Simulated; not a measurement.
# KMgF3 (Pm-3m): the gap up the ladder of methods, part 2 of 2

Aim: the gap of KMgF3 (Pm-3m) at several levels of theory on one structure, with the time that each takes.

Density functionals, hybrids and G0W0, plane waves, PAW. Known limits of the many-body steps: finite bands, screening cutoff and k mesh; no spin-orbit coupling in G0W0.

So far. Step 6 (HSE06 on the 4×4×4 mesh): Over mesh and listed points the gap is 9.575 eV, from k = (0.500, 0.500, 0.500) to k = Γ. The least direct gap found is 9.879 eV, at k = Γ. HSE06 against PBE: 9.575 − 7.334 = +2.241 eV. The runs also differ in mesh (6×6×6 and 4×4×4), so how much of this comes from the functional alone is not known. Step 7 (PBE0 on the 4×4×4 mesh): Over mesh and listed points the gap is 10.340 eV, from k = (0.500, 0.500, 0.500) to k = Γ. The least direct gap found is 10.641 eV, at k = Γ.

In doubt: masses and optical values from hybrid runs of this build are listed as unsure (step 10), which bears on the screening that GW takes from such a start.

## Step 8: DDH-PBE0 on the 4×4×4 mesh

The input asks for a share of exact exchange of one over the crystal's ε∞, which the program works out first.

This step: DFT, dielectric-dependent PBE0 (fraction 1/eps_inf of PBE), plane waves, PAW; PAW set soft_1.

input.yaml

```yaml
crystal:
  lattice:
    - [3.9859, 0.0, 0.0]
    - [0.0, 3.9859, 0.0]
    - [0.0, 0.0, 3.9859]
  atoms:
    - { symbol: K, position: [0.5, 0.5, 0.5] }
    - { symbol: Mg, position: [0.0, 0.0, 0.0] }
    - { symbol: F, position: [0.5, 0.0, 0.0] }
    - { symbol: F, position: [0.0, 0.5, 0.0] }
    - { symbol: F, position: [0.0, 0.0, 0.5] }
  host: atoms
kpoints:
  mp_grid: { grid: [4, 4, 4] }
  band_path:
    path: [[0.0, 0.0, 0.0], [0.0, 0.5, 0.0], [0.5, 0.5, 0.0], [0.5, 0.5, 0.5]]
    npoints: 1
hamiltonian:
  xc:
    exchange: pbe
    correlation: pbe
    exx: { coeff: inverse_dielectric }
  pseudopotentials: { kind: paw, paw: { folder: soft_1 } }
scf:
  occupations: { method: fixed }
  n_extra_bands: 5
output:
  eigenvalues: true
```

On the command line:

```bash
> dft run input.yaml --threads 2 --pin off --max-ram 92160MiB --backend cuda --events-out ev --progress --plain --runs-dir out --devices 1 --max-vram 13GiB
```

Numbers of over 12 decimals in the logs are rounded to 6 here.

Log:

```text
[...]
the fraction of exact exchange is that of a crystal of K1Mg1F3
GPUs: using 1 of 1 available (devices: 1).
[...]
a weight of exact exchange comes from the crystal, and the text's number only plans the run
Solving k-mesh 4×4×4 for the fraction of exact exchange
[...]
Fermi energy:    -1.294023 eV
[...]
--- Band table (eV; the first three rows and the last of 10) ---
  k-point 0: bands = [... 16 lower, -1.9940, -1.5779, -1.5779, -1.5779, 11.8480, 14.7750, 14.7750, 17.2898, ... 1 higher]
  k-point 1: bands = [... 16 lower, -2.1062, -2.1062, -1.7017, -1.7017, 12.9094, 15.3370, 15.3969, 17.6220, ... 1 higher]
  k-point 2: bands = [... 16 lower, -2.2244, -2.2221, -1.8268, -1.8268, 14.7739, 15.2763, 15.9633, 18.0556, ... 1 higher]
  k-point 9: bands = [... 16 lower, -2.3682, -1.2940, -1.2940, -1.2940, 15.3123, 15.3123, 15.3123, 18.6895, ... 1 higher]
[key lines of the parts left out:]
Free energy (F): -5897.874866 eV
```

Run time: 16 s. Hardware: 1 × NVIDIA H100 80GB HBM3 (shared by 6 runs) with 2 threads of AMD EPYC 7R13 (Zen 3), shared host; peak memory 1.2 GiB; 17 s of CPU time.

This step gave:

```
gap                     : 13.14 eV
valence top at          : R
conduction bottom at    : Γ
least direct gap        : 13.43 eV
exact-exchange fraction : 0.4776
```

Over mesh and listed points the gap is 13.142 eV, from k = (0.500, 0.500, 0.500) to k = Γ. The least direct gap found is 13.426 eV, at k = Γ. DDH-PBE0 against PBE0: 13.142 − 10.340 = +2.802 eV, with the same mesh, files and cutoff, and both edges at the same k points.

## Step 9: G0W0@PBE, 4×4×4 mesh, 406 empty bands, screening to 200 eV, PAW set soft_1 files

G0W0 replaces the xc potential by a self-energy built once from the orbitals of the start. Levels are corrected in the window of bands that the input names, at points of the mesh.

This step: G0W0 on PBE, plane waves, PAW; PAW set soft_1.

input.yaml

```yaml
crystal:
  lattice:
    - [3.9859, 0.0, 0.0]
    - [0.0, 3.9859, 0.0]
    - [0.0, 0.0, 3.9859]
  atoms:
    - { symbol: K, position: [0.5, 0.5, 0.5] }
    - { symbol: Mg, position: [0.0, 0.0, 0.0] }
    - { symbol: F, position: [0.5, 0.0, 0.0] }
    - { symbol: F, position: [0.0, 0.5, 0.0] }
    - { symbol: F, position: [0.0, 0.0, 0.5] }
kpoints:
  mp_grid: { grid: [4, 4, 4] }
hamiltonian:
  xc: pbe
  pseudopotentials: { kind: paw, paw: { folder: soft_1 } }
scf:
  occupations: { method: fixed }
gw:
  n_empty_bands: 406
  ecut_chi: 200.0
  qp_bands: [v2, c2]
  qp_kpoints: band_edges
  screening: { model: contour_deformation }
```

Log:

```text
GPUs: using 1 of 1 available (devices: 1).
[...]
GPU FFT provider: cuFFT
GPU libraries: cuBLAS 13.8.2, cuFFT 12.4.0, cuSOLVER 12.3.4
Crystal: 5 atoms, lattice volume = 63.326 Å³
Basis set: ecut = 420 eV, 1237 PW (Γ)
Bands: 25, of which v1, the nominal top of the filled ones, is band 20 counted from 1 (19 counted from 0)
Symmetry: 48 space group operations
[...]
k-points: 10 of 64
[...]
1    22     13.4064    -5.8786    -3.5546   -11.4573  0.8856    15.4503    15.4306  root
[...]
9    19      2.8226   -32.0704     5.2878   -24.1569  0.8076     0.1369     0.1968  root
     9    20      2.8226   -32.0704     5.2878   -24.1569  0.8076     0.1369     0.1968  root
     9    21     13.2845    -6.2326    -3.6462   -11.9028  0.8864    15.3278    15.3086  root
     9    22     13.2845    -6.2326    -3.6462   -11.9028  0.8864    15.3278    15.3086  root
[key lines of the parts left out:]
SCF converged after 8 iterations
Free energy (F): -5894.704414 eV
Fermi energy:    2.822569 eV
```

Wall time 21 s (1 × NVIDIA H100 80GB HBM3 (shared by 6 runs) with 2 threads); peak memory 1.4 GiB.

This step gave:

```yaml
bands_summed: 426
rpa_eps_infinity_on_this_mesh_eigenvalues: 2.007, 2.007, 2.007
plane_waves_in_the_screening_matrix: 437
g0w0_gap_over_the_corrected_points: 11.34 eV
k_of_the_valence_top: -0.5, -0.5, -0.5
k_of_the_conduction_bottom: 0, 0, 0
starting_gap_on_the_mesh: 7.334 eV
z_at_the_valence_top: 0.8076
z_at_the_conduction_bottom: 0.8898
least_direct_g0w0_gap_over_the_corrected_points: 11.67 eV
```

Over all 10 irreducible mesh points the G0W0 gap is 11.335 eV, from k = (-0.500, -0.500, -0.500) to k = Γ. The PBE gap of this run on the mesh is 7.334 eV. The two states that bound the G0W0 gap lie that far apart at the start, so the correction of the gap is 11.335 − 7.334 = +4.001 eV.

## Step 10: G0W0@HSE06, 4×4×4 mesh, 189 empty bands, screening to 120 eV, PAW set soft_1 files

This step: G0W0 on HSE06, plane waves, PAW; PAW set soft_1.

input.yaml, as its differences from that of step 9:

```diff
@@ -14,3 +14,3 @@
 hamiltonian:
-  xc: pbe
+  xc: hse06
   pseudopotentials: { kind: paw, paw: { folder: soft_1 } }
@@ -19,4 +19,4 @@
 gw:
-  n_empty_bands: 406
-  ecut_chi: 200.0
+  n_empty_bands: 189
+  ecut_chi: 120
   qp_bands: [v2, c2]
```

Log:

```text
GPUs: using 1 of 1 available (devices: 1).
[...]
GPU FFT provider: cuFFT
GPU libraries: cuBLAS 13.8.2, cuFFT 12.4.0, cuSOLVER 12.3.4
Crystal: 5 atoms, lattice volume = 63.326 Å³
Basis set: ecut = 420 eV, 1237 PW (Γ)
Bands: 25, of which v1, the nominal top of the filled ones, is band 20 counted from 1 (19 counted from 0)
Symmetry: 48 space group operations
[...]
k-points: 10 of 64
[...]
1    21     11.7221    -7.5998    -3.0113   -11.9161  0.9053    13.0320    13.0271  root
     1    22     14.0575    -5.4571    -3.0976   -10.2342  0.9069    15.7460    15.7370  root
[...]
9    19      1.1116   -32.0769     4.7329   -25.9870  0.8415    -0.2558    -0.2455  root
     9    20      1.1116   -32.0769     4.7329   -25.9870  0.8415    -0.2558    -0.2455  root
     9    21     13.9864    -5.9384    -3.2255   -10.8397  0.9070    15.6711    15.6622  root
     9    22     13.9864    -5.9384    -3.2255   -10.8397  0.9070    15.6711    15.6622  root
[key lines of the parts left out:]
Free energy (F): -5895.551877 eV
Fermi energy:    1.111555 eV
```

Elapsed: 21 s, on 1 × NVIDIA H100 80GB HBM3 (shared by 6 runs) with 2 threads; peak memory 1.3 GiB; 22 s of CPU time.

Numbers from this step:

| Item | Value |
| --- | --- |
| bands summed | 209 |
| RPA ε∞ on this mesh (eigenvalues) | 1.833, 1.833, 1.833 |
| plane waves in the screening matrix | 179 |
| G0W0 gap over the corrected points | 12.12 eV |
| k of the valence top | -0.5, -0.5, -0.5 |
| k of the conduction bottom | 0, 0, 0 |
| starting gap on the mesh | 9.575 eV |
| Z at the valence top | 0.8415 |
| Z at the conduction bottom | 0.9093 |
| least direct G0W0 gap over the corrected points | 12.45 eV |

Over all 10 irreducible mesh points the G0W0 gap is 12.122 eV, from k = (-0.500, -0.500, -0.500) to k = Γ. The HSE06 gap of this run on the mesh is 9.575 eV. The two states that bound the G0W0 gap lie that far apart at the start, so the correction of the gap is 12.122 − 9.575 = +2.547 eV. G0W0@HSE06 against G0W0@PBE with 209 bands (a further run, in the table below): 12.122 − 11.170 = +0.952 eV, with the same mesh, files and cutoffs, and both edges at the same k points.

## Step 11: G0W0@PBEsol, 4×4×4 mesh, 189 empty bands, screening to 120 eV, PAW set soft_1 files

This step: G0W0 on PBEsol, plane waves, PAW; PAW set soft_1.

input.yaml, as its differences from that of step 10:

```diff
@@ -14,4 +14,4 @@
 hamiltonian:
-  xc: hse06
-  pseudopotentials: { kind: paw, paw: { folder: soft_1 } }
+  xc: pbesol
+  pseudopotentials: { kind: paw, paw: { folder: soft_1 }, xc_functional: pbe }
 scf:
```

Log:

```text
GPUs: using 1 of 1 available (devices: 1).
[...]
GPU FFT provider: cuFFT
GPU libraries: cuBLAS 13.8.2, cuFFT 12.4.0, cuSOLVER 12.3.4
Crystal: 5 atoms, lattice volume = 63.326 Å³
Basis set: ecut = 420 eV, 1237 PW (Γ)
Bands: 25, of which v1, the nominal top of the filled ones, is band 20 counted from 1 (19 counted from 0)
Symmetry: 48 space group operations
[...]
k-points: 10 of 64
[...]
1    22     13.1771    -5.8372    -3.5008   -11.5551  0.8845    15.4193    15.3942  root
[...]
9    19      2.7160   -31.9934     5.5115   -24.0056  0.8089     0.1855     0.2397  root
     9    20      2.7160   -31.9934     5.5115   -24.0056  0.8089     0.1855     0.2397  root
     9    21     13.0378    -6.2214    -3.6278   -12.0510  0.8854    15.2637    15.2396  root
     9    22     13.0378    -6.2214    -3.6278   -12.0510  0.8854    15.2637    15.2396  root
[key lines of the parts left out:]
SCF converged after 8 iterations
Free energy (F): -5837.499730 eV
Fermi energy:    2.715981 eV
```

Elapsed: 8.7 s, on 1 × NVIDIA H100 80GB HBM3 (shared by 6 runs) with 2 threads; peak memory 1.1 GiB; 6.8 s of CPU time.

Numbers from this step:

```
bands summed                                    : 209
RPA ε∞ on this mesh (eigenvalues)               : 2.042, 2.042, 2.042
plane waves in the screening matrix             : 179
G0W0 gap over the corrected points              : 11.17 eV
k of the valence top                            : -0.5, -0.5, -0.5
k of the conduction bottom                      : 0, 0, 0
starting gap on the mesh                        : 7.146 eV
Z at the valence top                            : 0.8089
Z at the conduction bottom                      : 0.8890
least direct G0W0 gap over the corrected points : 11.51 eV
```

Over all 10 irreducible mesh points the G0W0 gap is 11.175 eV, from k = (-0.500, -0.500, -0.500) to k = Γ. The PBEsol gap of this run on the mesh is 7.146 eV. The two states that bound the G0W0 gap lie that far apart at the start, so the correction of the gap is 11.175 − 7.146 = +4.029 eV. G0W0@PBEsol against G0W0@HSE06 with 209 bands: 11.175 − 12.122 = −0.947 eV, with the same mesh, files and cutoffs, and both edges at the same k points.

## Step 12: Gap and time by level

Each gap is the least one over the points named; times are wall times on shared hosts, not benchmarks. A G0W0 time includes the run's own self-consistent start. Runs with listed points see these and the mesh alone, so an edge that moves elsewhere is missed. Rows marked * are further runs, not shown as steps, whose inputs differ from the G0W0 step on the same start in the columns given; solver thresholds can differ too. Symmetry makes (0.500, 0.500, 0.500) and (-0.500, -0.500, -0.500) one point.

```
      level   mesh       files, cutoff  bands summed, screening                          points  gap (eV)               valence top  conduction bottom  least direct gap (eV)   time
        LDA  6×6×6  soft_1 PAW, 420 eV                        -          mesh and listed points     6.981     (0.500, 0.500, 0.500)                  Γ                  7.306  4.8 s
     PBEsol  6×6×6  soft_1 PAW, 420 eV                        -          mesh and listed points     7.146     (0.500, 0.500, 0.500)                  Γ                  7.469  3.2 s
        PBE  6×6×6  soft_1 PAW, 420 eV                        -                   mesh and path     7.334     (0.500, 0.500, 0.500)                  Γ                  7.655  9.2 s
     r2SCAN  6×6×6  soft_1 PAW, 500 eV                        -          mesh and listed points     8.276     (0.500, 0.500, 0.500)                  Γ                  8.591  3.8 s
      HSE06  4×4×4  soft_1 PAW, 420 eV                        -          mesh and listed points     9.575     (0.500, 0.500, 0.500)                  Γ                  9.879   11 s
       PBE0  4×4×4  soft_1 PAW, 420 eV                        -          mesh and listed points    10.340     (0.500, 0.500, 0.500)                  Γ                 10.641  8.3 s
   DDH-PBE0  4×4×4  soft_1 PAW, 420 eV                        -          mesh and listed points    13.142     (0.500, 0.500, 0.500)                  Γ                 13.426   16 s
  G0W0@PBE*  4×4×4  soft_1 PAW, 420 eV                86, 60 eV  all 10 irreducible mesh points    11.329  (-0.500, -0.500, -0.500)                  Γ                 11.629  7.5 s
  G0W0@PBE*  4×4×4  soft_1 PAW, 420 eV              209, 120 eV  all 10 irreducible mesh points    11.170  (-0.500, -0.500, -0.500)                  Γ                 11.505   16 s
   G0W0@PBE  4×4×4  soft_1 PAW, 420 eV              426, 200 eV  all 10 irreducible mesh points    11.335  (-0.500, -0.500, -0.500)                  Γ                 11.673   21 s
 G0W0@HSE06  4×4×4  soft_1 PAW, 420 eV              209, 120 eV  all 10 irreducible mesh points    12.122  (-0.500, -0.500, -0.500)                  Γ                 12.449   21 s
G0W0@PBEsol  4×4×4  soft_1 PAW, 420 eV              209, 120 eV  all 10 irreducible mesh points    11.175  (-0.500, -0.500, -0.500)                  Γ                 11.507  8.7 s
```

## Step 13: What came out

```
LDA, over mesh and listed points                                 : 6.981 eV
PBEsol, over mesh and listed points                              : 7.146 eV
PBE, over mesh and path                                          : 7.334 eV
r2SCAN, over mesh and listed points                              : 8.276 eV
HSE06, over mesh and listed points                               : 9.575 eV
PBE0, over mesh and listed points                                : 10.340 eV
DDH-PBE0, over mesh and listed points                            : 13.142 eV
G0W0@PBE (426 bands, 4×4×4), over all 10 irreducible mesh points : 11.335 eV
G0W0@HSE06, over all 10 irreducible mesh points                  : 12.122 eV
G0W0@PBEsol, over all 10 irreducible mesh points                 : 11.175 eV
known limits                                                     : finite bands, screening cutoff and k mesh; no spin-orbit coupling in G0W0
```

The rows run from 6.981 eV (LDA) to 13.142 eV (DDH-PBE0). They differ in mesh, plane-wave cutoff, bands and screening cutoff of G0W0 and the points over which the gap was sought as well as in level, so only pairs that share these are like for like. PBEsol against LDA: 7.146 − 6.981 = +0.165 eV, with the same mesh, files and cutoff, and both edges at the same k points. PBE against PBEsol: 7.334 − 7.146 = +0.188 eV, with the same mesh, files and cutoff, and both edges at the same k points. PBE0 against HSE06: 10.340 − 9.575 = +0.765 eV, with the same mesh, files and cutoff, and both edges at the same k points. DDH-PBE0 against PBE0: 13.142 − 10.340 = +2.802 eV, with the same mesh, files and cutoff, and both edges at the same k points. G0W0@HSE06 against G0W0@PBE with 209 bands: 12.122 − 11.170 = +0.952 eV, with the same mesh, files and cutoffs, and both edges at the same k points. G0W0@PBEsol against G0W0@HSE06 with 209 bands: 11.175 − 12.122 = −0.947 eV, with the same mesh, files and cutoffs, and both edges at the same k points. The dielectric-dependent hybrid took 0.478 of exact exchange, against 0.25 in PBE0. G0W0@PBE (426 bands, 4×4×4) moves the gap of its own start on the mesh by 11.335 − 7.334 = +4.001 eV, between the same two levels. Both edges that PBE shows over mesh and path lie at k points where levels were corrected. Levels at other points were not corrected, so a lower G0W0 gap elsewhere in the zone is not ruled out. G0W0@HSE06 moves the gap of its own start on the mesh by 12.122 − 9.575 = +2.547 eV, between the same two levels. Both edges that HSE06 shows over mesh and listed points lie at k points where levels were corrected. Levels at other points were not corrected, so a lower G0W0 gap elsewhere in the zone is not ruled out. G0W0@PBEsol moves the gap of its own start on the mesh by 11.175 − 7.146 = +4.029 eV, between the same two levels. Both edges that PBEsol shows over mesh and listed points lie at k points where levels were corrected. Levels at other points were not corrected, so a lower G0W0 gap elsewhere in the zone is not ruled out. For G0W0@PBE: from 86 bands and 60 eV to 426 bands and 200 eV the gap moves by 11.335 − 11.329 = +0.006 eV (rung by rung 11.329, 11.170, 11.335 eV); bands and screening cutoff rise together, so their parts are not told apart. The gap turns back along the series (11.329, 11.170, 11.335 eV), so no line is drawn and the limit is not known. The other G0W0 rows are shown at one basis each (209 bands), so their distance from the limit is not known here. The G0W0 runs are scalar-relativistic. This is the ideal cubic cell; tilts or off-centring, which many perovskites show locally, are not in it. No pair of G0W0 runs that differ in the mesh alone is shown (4×4×4 is a supercell whose nearest images lie 16 Å apart), so the error from the mesh is not known here. G0W0@PBE runs of this series with other atomic data on the same mesh, not shown as steps, give 11.169 eV (hard PAW, 1050 eV, 209 bands, screening to 120 eV; the table's row with the same empty bands and screening cutoff has 11.170 eV); where bands and cutoffs differ too, the part of the files is not isolated.

[Paths, hosts, dates, memory and timing lines, banners, echoed tables and standing remarks are left out of the program output.]

[Logs are printed without paths, hosts, clocks, repeated set-up lines and the standing remarks that a program may print on its own settings, such as how far it seeks lower states.]

[Runs of the session that timed out or met a known fault of the program may be left out.]

[Cells called generated may have been cut or substituted from an entry of the Crystallography Open Database or the Materials Project.]

[Hosts, paths, dates, database ids (printed as entryN), source tags and the programs' standing remarks are cut or masked in the printed files.]

[Where an RPA ε∞ is given, it is that of the G0W0 mesh and is not shown converged in it. Names of k-points follow the symmetry that the program found, which can be lower than the space group named. Band edges on a path are those of the sampled points; other points can move an edge, and change direct to indirect where valleys lie close.]

[Hybrid gaps are those of their k-mesh and are not shown converged in it.]
